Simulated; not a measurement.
# The complex V_C-Sb_C in C (Fd-3m) at charge +1, part 2 of 2

How does the lattice of C (Fd-3m) respond to V_C-Sb_C at charge +1, and which states lie at the filling edge? The model is a cell of 128 host atoms with 1 site emptied and Sb put on another atom's site.

Plane-wave PAW DFT, PBEsol; relaxation and single points of a defect supercell at fixed charge in a uniform background.

So far: Starting point; Geometry, PBEsol.

**3. Single point**

Level of this step: plane-wave PAW DFT, PBEsol; single point of a charged defect supercell on the structure relaxed with PBEsol; PAW set soft_1.

The relaxed structure is kept and the sampling changed to a 2×2×2 shifted mesh. This run also reports how far each state near the gap is spread.

The sampling is now a 2×2×2 shifted mesh.

qp1.point/input.yaml

```yaml
crystal:
  checkpoint: "../qp1.relax_smeared.run"
  host: checkpoint
total_charge: 1
basis:
  ecutwfc: 420
  xc_grid: 2
hamiltonian:
  xc: pbesol
  pseudopotentials: { kind: paw, paw: { folder: soft_1 }, xc_functional: pbe }
kpoints:
  mp_grid: { grid: [2, 2, 2], shift: [0.5, 0.5, 0.5] }
scf:
  occupations: { method: fermi_dirac, width: 0.01 }
  max_iter: 80
output:
  forces: true
  eigenvalues: true
  charged_corrections:
    epsilon: 5.87
    static_epsilon: 5.87
    defect_position: [0.40625, 0.53125, 0.53125]
  eigenstates: { localisation: true }
  populations: true
checkpoint:
  read: "../qp1.relax_smeared.run"
  write: "../qp1.point.run"
  compress: false
  write_wavefunctions: false
  write_every: 100000
```

On the command line:

```console
$ dft run input.yaml --threads 4 --pin off --max-ram 15073MiB --backend cpu --events-out ev --progress --plain --runs-dir out
```

Numbers of over 12 decimals in the logs are rounded to 6 here.

Output:

```text
[...]
Warning: the atoms were moved onto the symmetric positions of the space group found under crystal.symmetry.tolerance 1.0e-5 (fractional; [...]
Warning: checkpoint.read: the run can stay near the saved state's solution: 40 site(s) moved relative to the saved geometry (max |Δs| = 2.283e-6 fractional); [...]
crystal.checkpoint: the structure is that of <dir>, a `relax` run, at its step 9: its result, under pbesol at a charge of 1 e; 127 atoms read, 0 with a starting moment; crystal.structure_sha256 for this input is
[...]
Crystal: 127 atoms, lattice volume = 718.100 Å³
Basis set: ecut = 420 eV, 14163 PW (Γ), exchange–correlation on 144×144×144 points (8 copies of the dense FFT grid, shifted against one another)
Bands: 386, of which v1, the nominal top of the filled ones, is band 259 counted from 1 (258 counted from 0)
Symmetry: 2 space group operations
[...]
k-points: 3 of 8 (time reversal used)
[...]
iter 1 solved again at ethr=2.64e-4 eV; its pass at ethr=3.10e-3 eV (dr2=1.37e0 eV) is discarded
[...]
SCF iter   7: F=-37492.545426 eV  HF=-37492.545426 eV  |F-HF|=1.50e-9  |Δ(HF+E_count)|=   3.43e-9  Δρ=7.30e-7  dr2=3.43e-9  ethr=1.93e-11  ⟨swp⟩=11.7  Hψ=5917  notcnv=0
SCF 1 converged in 7 iterations: F = -37492.545426 eV  dr2 = 3.43e-9
[...]
SCF converged after 7 iterations
Free energy (F): -37492.545426 eV
[...]
Internal energy: -37492.544655 eV  (E = F + TS)
E sigma→0 (E₀):  -37492.545040 eV
Entropy (-TS):   -0.000771 eV (-0.006 meV/atom)
Fermi energy:    14.305655 eV
[...]
--- Forces (eV/Å), atoms counted from 1 ---
  atom   1  C      0.01422487     0.04856494     0.04856494
  atom   2  C     -0.00549243    -0.03884256    -0.03884256
  [... 50 atoms left out ...]
  atom  53  C     -0.19671451    -0.30569208    -0.30569208
  atom  54  Sb     0.00201627     0.00351511     0.00351511
  atom  55  C     -0.55872097    -0.08662900    -0.00822671
  [... 4 atoms left out ...]
  atom  60  C      0.32412675    -0.07842825    -0.00522773
  atom  61  C     -0.55872097    -0.00822671    -0.08662900
  [... 16 atoms left out ...]
  atom  78  C      0.56282260     0.01015842     0.08745343
  [... 4 atoms left out ...]
  atom  83  C     -0.11330827    -0.05217775    -0.04576627
  atom  84  C      0.56282260     0.08745343     0.01015842
  atom  85  C      0.19876544     0.30598878     0.30598878
  [... 4 atoms left out ...]
  atom  90  C     -0.32641581     0.00363831     0.08105163
  [... 37 atoms left out ...]
  max |Σ_I F_I| component: 3.09e-7 eV/Å
--- Charged-cell corrections in eV (Makov–Payne, q = +1.000 e, ε = 5.870) ---
[...]
E_corr1          = +0.395605  (monopole, q²α_M/2εL)
[...]
--- Band table (eV) ---
[...]
[... further k-points left out ...]
--- Löwdin populations: 127 sites ---
  site symbol       q [e]
     0      C      3.9815
     1      C      3.9816
  [... 50 atoms left out ...]
    52      C      4.2295
    53     Sb     13.3738
    54      C      4.1927
  [... 4 atoms left out ...]
    59      C      3.9880
    60      C      4.1927
  [... 16 atoms left out ...]
    77      C      4.1926
  [... 4 atoms left out ...]
    82      C      3.9882
    83      C      4.1926
    84      C      4.2295
  [... 4 atoms left out ...]
    89      C      3.9880
  [... 37 atoms left out ...]
  spilling = 0.003311 (of n_electrons = 518.000000)
```

It took 71 s on 4 threads of Arm Neoverse V2, shared host; peak memory 4 GiB.

Under PBEsol at a 2×2×2 shifted mesh the largest force component on this structure is 0.56 eV/Å, so it isn't at rest in these settings.

From eigenstates.tsv, first k-point; energies on the run's zero. The participation number counts the atoms that a state is spread over, of 127; bands count from 0.

```csv
spin,band,energy (eV),occupation,participation,largest share on,share
both,253,12.507,2.00,114.5,C56,0.01
both,254,12.656,2.00,44.7,Sb54,0.06
both,255,12.913,2.00,108.8,C85,0.02
both,256,13.253,2.00,98.7,C55,0.02
both,257,13.415,2.00,116.3,C1,0.01
both,258,14.264,1.97,15.9,C53,0.16
both,259,14.716,0.00,18.0,C55,0.11
both,260,18.166,0.00,53.5,Sb54,0.09
both,261,18.239,0.00,99.7,Sb54,0.04
both,262,18.298,0.00,103.4,Sb54,0.04
both,263,18.360,0.00,124.4,C46,0.01
```

Under PBEsol at the first k-point of a 2×2×2 shifted mesh, the highest filled state is spread over 16 of 127 atoms, and the lowest empty one, 0.45 eV above it, is spread over 18 of 127 atoms.

Valence electrons by atom (Löwdin), nearest atoms first, with the excess over far atoms of the same element, which can also hold differences between inequivalent host sites (the log counts sites from 0):

| atom | distance from the centre (Å) | electrons | excess |
| --- | --- | --- | --- |
| Sb54 | 0.01 | 13.374 | - |
| C53 | 2.06 | 4.230 | 0.248 |
| C85 | 2.06 | 4.230 | 0.248 |
| C84 | 2.09 | 4.193 | 0.211 |
| C61 | 2.09 | 4.193 | 0.211 |
| C78 | 2.10 | 4.193 | 0.211 |
| C55 | 2.10 | 4.193 | 0.211 |
| C90 | 2.67 | 3.988 | 0.007 |

From the caveats of place-levels on the PBEsol run of this state at a 2×2×2 shifted mesh, each cut to its opening words:

- charge +1: it parts from the run at its places by a charge that spreads by about 1.7 Å along one vector (1.4 Å or more is wide), by its potential at epsilon 5.87, taken [...]

**4. Summary of results**

```json
{"charge": "+1", "total moment": "none, the run has no spin polarisation", "energy gained in the first finished relaxation of this state as set up": "25.09 eV, from the randomly displaced start", "largest displacement from the ideal sites": "0.76 Å", "atoms nearest to the centre": "Sb 0.01, C 2.06, C 2.06, C 2.09, C 2.09, C 2.10, C 2.10 Å", "highest filled state at the first k-point": "spread over 16 of 127 atoms", "lowest empty state at the first k-point": "0.45 eV above it, spread over 18 of 127 atoms"}
```

At charge +1 the cell relaxes by 25.09 eV from its start (a figure that depends in part on that start) in its first finished relaxation; after the last one (PBEsol) atoms stand up to 0.76 Å from the ideal sites; at the first k-point the highest filled state is spread over 16 of 127 atoms and the lowest empty one lies 0.45 eV above it. place-levels (PBEsol) holds charge +1 at 0 μB (lowest) and 2 μB (0.05 eV over the lowest), and puts (+1/0) at 0.34 eV above the valence top, with a gap of 4.02 eV. The energy fell by 25.093 eV from the randomly displaced start; against the sites as typed, Sb54 ends farthest off, by 0.76 Å, once the mean shift is taken out. Against a neutral run at the same places, place-levels reads the difference in charge as wide (1.71 Å where it is widest against the cell, wide from 1.42 Å); the carrier so read can be that of either run. Fixed occupations did not converge here, and a width of 0.01 eV did. Keep in mind: PBEsol makes the gap too small and tends to spread out bound carriers; spin–orbit coupling, which can matter with heavy atoms, is left out; force components of up to 0.56 eV/Å remain in a run at the final settings.

[Logs are printed without paths, hosts, clocks, repeated set-up lines and the standing remarks that a program may print on its own settings, such as how far it seeks lower states.]

[Hosts, paths, dates, database ids (printed as entryN), source tags and the programs' standing remarks are cut or masked in the printed files.]

[A defect's name tells the site on which it was built; relaxed atoms can leave that site.]

[For some hosts the program warned that the k-mesh of the response run may be too coarse for force constants and the static dielectric constant; such warnings are not shown here.]
